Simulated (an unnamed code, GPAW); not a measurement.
## MgSe (model structure): what the settings do to the optical spectrum

Settings are changed, step by step, from a base run on MgSe (model structure). The cell was made here by substitution or stacking, whether or not such a phase is known. The cell is first relaxed with the unnamed code.

Program: GPAW 26.7.0. Level of theory: DFT, PBE, plane-wave PAW (GPAW data sets), scalar-relativistic, RPA, optical limit. Results are calculated unless marked as measured.

Most raw output is cut from this account.

### 1. The starting structure

The cell holds 4 atoms: 2 Se and 2 Mg. Its edges and angles: a = 4.398 Å, b = 4.398 Å, c = 30.203 Å, α = 90.0°, β = 90.0°, γ = 90.0°. All Zn replaced by Mg in a single layer of ZnSe. Vacuum lies along c. The height across the vacuum is the one that the program set for its solve, not the one typed.

### 2. Relaxation

The structure was built or cut out here, so it is relaxed before any spectrum is computed.

This step: DFT, PBE, plane-wave PAW, default files, scalar-relativistic, relaxation (unnamed code).

Contents of input.yaml:

```yaml
crystal:
  lattice:
    - [4.39795698, 0.0, 0.0]
    - [0.0, 4.39795698, 0.0]
    - [0.0, 0.0, 18.9900116]
  atoms:
    - { symbol: Se, position: [0.0, 0.0, 0.41571124] }
    - { symbol: Se, position: [0.5, 0.5, 0.58428876] }
    - { symbol: Mg, position: [0.0, 0.5, 0.5] }
    - { symbol: Mg, position: [0.5, 0.0, 0.5] }
  periodic: [true, true, false]
kpoints:
  mp_grid: { grid: [5, 5, 1] }
scf:
  occupations: { method: fermi_dirac, width: 0.05 }
hamiltonian:
  xc: pbe
output:
  forces: true
  stress: true
  write_density: true
  write_potential: true
  elf: true
  volumetric_format: npy
relax:
  f_tol: 0.02
  max_steps: 50
  cell: {}
```

Launch:

```sh
> dft run input.yaml --threads 1 --pin off --max-ram 4096MiB --backend cpu --events-out ev --progress --plain --runs-dir out
```

It took 33 s on 1 thread of Arm Neoverse V2, shared host; peak memory 0.71 GiB.

With the open boundary the program solves in a cell lengthened to 30.2 Å along the normal; volumes below are of that cell.

The steps of the relaxation:

```csv
step,energy less that of the first step (eV),largest force component (eV/Å),volume (Å³)
1,0.0000,1.2450,584.18
2,-0.2640,0.0955,585.48
3,-0.2869,0.0310,598.90
4,-0.2987,0.0145,617.41
5*,-0.2989,0.0145,617.41
```

Relaxation steps marked * repeat the geometry before them on a plane-wave basis chosen anew for their cell, so energy and pressure can jump there.

The run keeps the 16 symmetry operations that it works with, so distortions that break them were not tested.

```csv
cell as run,before,after,change
a (Å),4.398,4.521,+2.8 %
b (Å),4.398,4.521,+2.8 %
```

The atoms that moved most (Å, along periodic axes as changes of fractional coordinates times the final cell, across vacuum about the mean position):

```csv
atom,dx,dy,dz,length
Se1,0.000,0.000,0.275,0.275
Se2,0.000,0.000,-0.275,0.275
```

The relaxed structure:

```xyz
4
Lattice="4.5213 0.0000 0.0000 0.0000 4.5213 0.0000 0.0000 0.0000 30.2026" Properties=species:S:1:pos:R:3
Se    0.0000    0.0000    8.1690
Se    2.2607    2.2607   10.8210
Mg    0.0000    2.2607    9.4950
Mg    2.2607    0.0000    9.4950
```

The relaxation ends with a largest force component of 0.015 eV/Å.

### 3. Ground state

The self-consistent density comes first; it also tells whether there is a gap, which decides the occupations and the need for a Drude term.

This step: DFT, PBE, plane-wave PAW (GPAW data sets), scalar-relativistic, ground state (GPAW 26.7.0).

The cell differs from the one that the last finished run ended in (c 30.203 → 18.990 Å).

Contents of gs.py:

```python
from ase import Atoms
from ase.dft.bandgap import bandgap
from gpaw import GPAW, PW, FermiDirac

atoms = Atoms(['Se', 'Se', 'Mg', 'Mg'],
              cell=[[4.521315177700, 0.000000000000, 0.000000000000],
                    [0.000000000000, 4.521315177700, 0.000000000000],
                    [0.000000000000, 0.000000000000, 18.990011600000]],
              scaled_positions=[[1.000000000000, 0.000000000000, 0.430172151800],
                                [0.500000000000, 0.500000000000, 0.569827848200],
                                [0.000000000000, 0.500000000000, 0.500000000000],
                                [0.500000000000, 1.000000000000, 0.500000000000]],
              pbc=[True, True, False])
atoms.calc = GPAW(mode=PW(400), xc='PBE', kpts={'size': (5, 5, 1), 'gamma': True},
                  occupations=FermiDirac(0.05), maxiter=150, txt='gs.txt')
print('energy (eV)', atoms.get_potential_energy())
print('Fermi level (eV)', atoms.calc.get_fermi_level())
print('valence electrons', atoms.calc.get_number_of_electrons())
print('gap (eV)', bandgap(atoms.calc, output=None)[0])
print('direct gap (eV)', bandgap(atoms.calc, direct=True, output=None)[0])
atoms.calc.write('gs.gpw')
```

Launch:

```sh
> OMP_NUM_THREADS=1 python gs.py
```

Numbers from this step:

| Quantity | Value |
| --- | --- |
| energy | -14.57 eV |
| Fermi energy | -2.820 eV |
| gap on the k-mesh | 3.356 eV |
| direct gap on the mesh | 3.628 eV |
| electrons | 32 |

There is a gap, 3.36 eV on this mesh (points off the mesh can give less), so no carriers' term is needed.

### 4. Bands for the response

At the fixed density, many empty bands are solved on the mesh of the response, since the spectrum sums over them.

This step: DFT, PBE, plane-wave PAW (GPAW data sets), scalar-relativistic, bands at fixed density (GPAW 26.7.0).

Contents of nscf.py:

```python
from ase.dft.bandgap import bandgap
from gpaw import GPAW, FermiDirac

calc = GPAW('gs.gpw').fixed_density(kpts={'size': (14, 14, 1), 'gamma': True}, nbands=79, convergence={'bands': 73},
                                    occupations=FermiDirac(0.001), txt='nscf.txt')
print('gap (eV)', bandgap(calc, output=None)[0])
print('direct gap (eV)', bandgap(calc, direct=True, output=None)[0])
print('top band over the Fermi level (eV)', min(calc.get_eigenvalues(kpt=k)[72] for k in range(len(calc.get_ibz_k_points()))) - calc.get_fermi_level())
calc.write('full.gpw', mode='all')
```

Launch:

```sh
> OMP_NUM_THREADS=1 python nscf.py
```

Read-outs, printed or worked out from the files:

- gap on the k-mesh: 3.349 eV

### 5. Dielectric function, RPA

Transitions between filled and empty bands, summed over the zone, give the optical response, so mesh, band count and broadening shape it.

The induced potential is part of this response.

This step: DFT, PBE, plane-wave PAW (GPAW data sets), scalar-relativistic, RPA, optical limit (GPAW 26.7.0).

Contents of df.py:

```python
from gpaw.response.df import DielectricFunction

df = DielectricFunction('full.gpw', frequencies={'type': 'nonlinear', 'domega0': 0.03, 'omega2': 8},
                        ecut=80,
                        eta=0.1,
                        nbands=73,
                        truncation='2D',
                        txt='df.txt')
for direction in ['x', 'z']:
    df.get_polarizability(xc='RPA', direction=direction, filename=f'df_{direction}.csv')
```

Launch:

```sh
> OMP_NUM_THREADS=1 python df.py
```

Numbers from this step:

```
static polarisability along x : 1.319 Å
strongest absorbance peak     : 5.586 eV
peak absorbance               : 12.36 %
```

The absorbance of the free sheet, E ∥ x has structure finer than the step of the table below, so its rows give means over 0.5 eV, whole bins alone (the curve runs from 0 to 15.0 eV). Peaks (eV: height): 5.56: 12.3, 7.97: 11.5.

Values under the direct gap are tails of Lorentzian lines. The absorbance of the free sheet, E ∥ x by photon energy; means over each step:

```csv
photon energy (eV),"absorbance of the free sheet, E ∥ x (%)"
0.5,0.00129
1.0,0.00514
1.5,0.0127
2.0,0.0263
2.5,0.0528
3.0,0.119
3.5,0.663
4.0,2.19
4.5,3.85
5.0,5.16
5.5,10.9
6.0,9.05
6.5,7.69
7.0,8.48
7.5,9.90
8.0,10.5
8.5,9.13
9.0,4.78
9.5,3.46
10.0,2.70
10.5,2.71
11.0,2.35
11.5,1.98
12.0,2.02
12.5,2.38
13.0,2.23
13.5,2.13
14.0,1.97
14.5,2.07
```

### 6. Tetrahedron sum

Tetrahedron integration interpolates energies linearly between mesh points.

Changes to df.py since step 5:

```diff
@@ -7,4 +7,5 @@
                         truncation='2D',
+                        integrationmode='tetrahedron integration',
                         txt='df.txt')
-for direction in ['x', 'z']:
+for direction in ['x']:
     df.get_polarizability(xc='RPA', direction=direction, filename=f'df_{direction}.csv')
```

Launch:

```sh
> OMP_NUM_THREADS=1 python df.py
```

Numbers from this step:

```
static polarisability along x : 1.314 Å
strongest absorbance peak     : 7.987 eV
peak absorbance               : 12.06 %
```

The tetrahedron sum gives smoother curves; where it departs from the point sum, at least one of the two isn't converged on this mesh.

The absorbance of the free sheet has structure finer than the step of the table below, so its rows give means over 0.5 eV, whole bins alone (the curve runs from 0 to 15.0 eV). Peaks (eV: height): base run 5.56: 12.3, 7.97: 11.5; tetrahedron sum 5.71: 11.6, 7.97: 12.0.

The runs together. The absorbance of the free sheet by photon energy; means over each step:

```csv
photon energy (eV),base run (%),tetrahedron sum (%)
0.5,0.00129,0.00127
1.0,0.00514,0.00505
1.5,0.0127,0.0124
2.0,0.0263,0.0257
2.5,0.0528,0.0513
3.0,0.119,0.113
3.5,0.663,0.562
4.0,2.19,2.13
4.5,3.85,3.92
5.0,5.16,5.13
5.5,10.9,10.3
6.0,9.05,9.48
6.5,7.69,7.57
7.0,8.48,8.47
7.5,9.90,9.74
8.0,10.5,11.3
8.5,9.13,9.20
9.0,4.78,5.02
9.5,3.46,3.48
10.0,2.70,2.80
10.5,2.71,2.76
11.0,2.35,2.36
11.5,1.98,1.99
12.0,2.02,2.02
12.5,2.38,2.44
13.0,2.23,2.23
13.5,2.13,2.09
14.0,1.97,2.00
14.5,2.07,2.09
```

The static polarisability goes from 1.32 to 1.31 Å and the strongest peak, at 5.59 eV before, now lies at 7.99 eV (another peak of like height takes the lead).

### 7. Broadening, 0.5 eV

The broadening is typed; it stands in for lifetimes and for the finite mesh, and it sets peak heights.

Changes to df.py since step 6:

```diff
@@ -4,6 +4,5 @@
                         ecut=80,
-                        eta=0.1,
+                        eta=0.5,
                         nbands=73,
                         truncation='2D',
-                        integrationmode='tetrahedron integration',
                         txt='df.txt')
```

Launch:

```sh
> OMP_NUM_THREADS=1 python df.py
```

The run ended with an error.

### 8. Another setting tried

In this try the input is made faulty on purpose, to show what that does.

Contents of df.py:

```python
from gpaw.response.df import DielectricFunction

df = DielectricFunction('full.gpw', frequencies={'type': 'nonlinear', 'domega0': 0.03, 'omega2': 8},
                        ecut=80,
                        eta=0.1,
                        nbands=73,
                        txt='df.txt')
for direction in ['z']:
    df.get_dielectric_function(xc='RPA', direction=direction, filename=f'df_{direction}.csv')
```

Launch:

```sh
> OMP_NUM_THREADS=1 python df.py
```

The run finished. A setting was moved off its sound value on purpose, so it serves as a test and not as the result.

The fault put into the input: no Coulomb truncation for a sheet.

The cure is to go back to the base run's input.

### 9. Local-field cutoff, 15 eV

Local fields come from the short-wavelength part of the response; the cutoff sets how many plane waves describe it.

Contents of df.py:

```python
from gpaw.response.df import DielectricFunction

df = DielectricFunction('full.gpw', frequencies={'type': 'nonlinear', 'domega0': 0.03, 'omega2': 8},
                        ecut=15,
                        eta=0.1,
                        nbands=73,
                        truncation='2D',
                        txt='df.txt')
for direction in ['z']:
    df.get_polarizability(xc='RPA', direction=direction, filename=f'df_{direction}.csv')
```

Launch:

```sh
> OMP_NUM_THREADS=1 python df.py
```

The local-field cutoff is low, so local fields may not be converged.

The runs together. Im polarisability per area against photon energy; read off at these points:

```csv
photon energy (eV),base run (Å),"local-field cutoff, 15 eV (Å)"
0.00,0,0
0.50,2.1e-4,2.1e-4
1.00,4.2e-4,4.2e-4
1.50,6.6e-4,6.6e-4
2.00,9.5e-4,9.5e-4
2.50,0.00134,0.00135
3.00,0.00200,0.00203
3.50,0.00415,0.00438
4.00,0.0240,0.0262
4.50,0.0272,0.0298
5.00,0.0482,0.0477
5.50,0.0351,0.0307
6.00,0.0407,0.0366
6.50,0.0516,0.0487
7.00,0.114,0.0994
7.50,0.0942,0.0802
8.00,0.0730,0.0687
8.50,0.0861,0.0774
9.00,0.0938,0.0832
9.50,0.116,0.111
10.00,0.162,0.147
10.50,0.176,0.154
11.00,0.241,0.225
11.50,0.333,0.308
12.00,0.372,0.348
12.50,0.444,0.440
13.00,0.484,0.482
13.34,0.641,0.653
13.50,0.603,0.618
13.86,0.720,0.755
14.00,0.664,0.692
14.50,0.657,0.687
```

### 10. What came out

```json
{
  "static polarisability along x": "1.32 Å",
  "strongest absorbance peak": "5.59 eV",
  "peak absorbance": "12.4 %"
}
```

**Reading.** The static polarisability changes by under 1 % in “tetrahedron sum”. In the base run the highest peak of the absorbance is 12.4 % of normally incident light, at 5.59 eV (E ∥ x, up to 15 eV). Excitons and phonon-assisted transitions are missing; PBE gaps are as a rule too small, which pulls the onset down and the polarisability up. The sum runs over mesh points, so small or evenly spaced maxima can still be ripples of the mesh. GPAW gives the polarisability directly, with the Coulomb interaction cut off across the sheet. Besides steps told in other documents, this task had 1 step that the program refused or didn't finish; those not told in a step above aren't shown.

[Machine, clock and banner lines and Python warnings are left out of the logs.]

[Logs are printed without paths, hosts, clocks, repeated set-up lines and the standing remarks that a program may print on its own settings, such as how far it seeks lower states.]

[Hosts, paths, dates, database ids (printed as entryN), source tags and the programs' standing remarks are cut or masked in the printed files.]
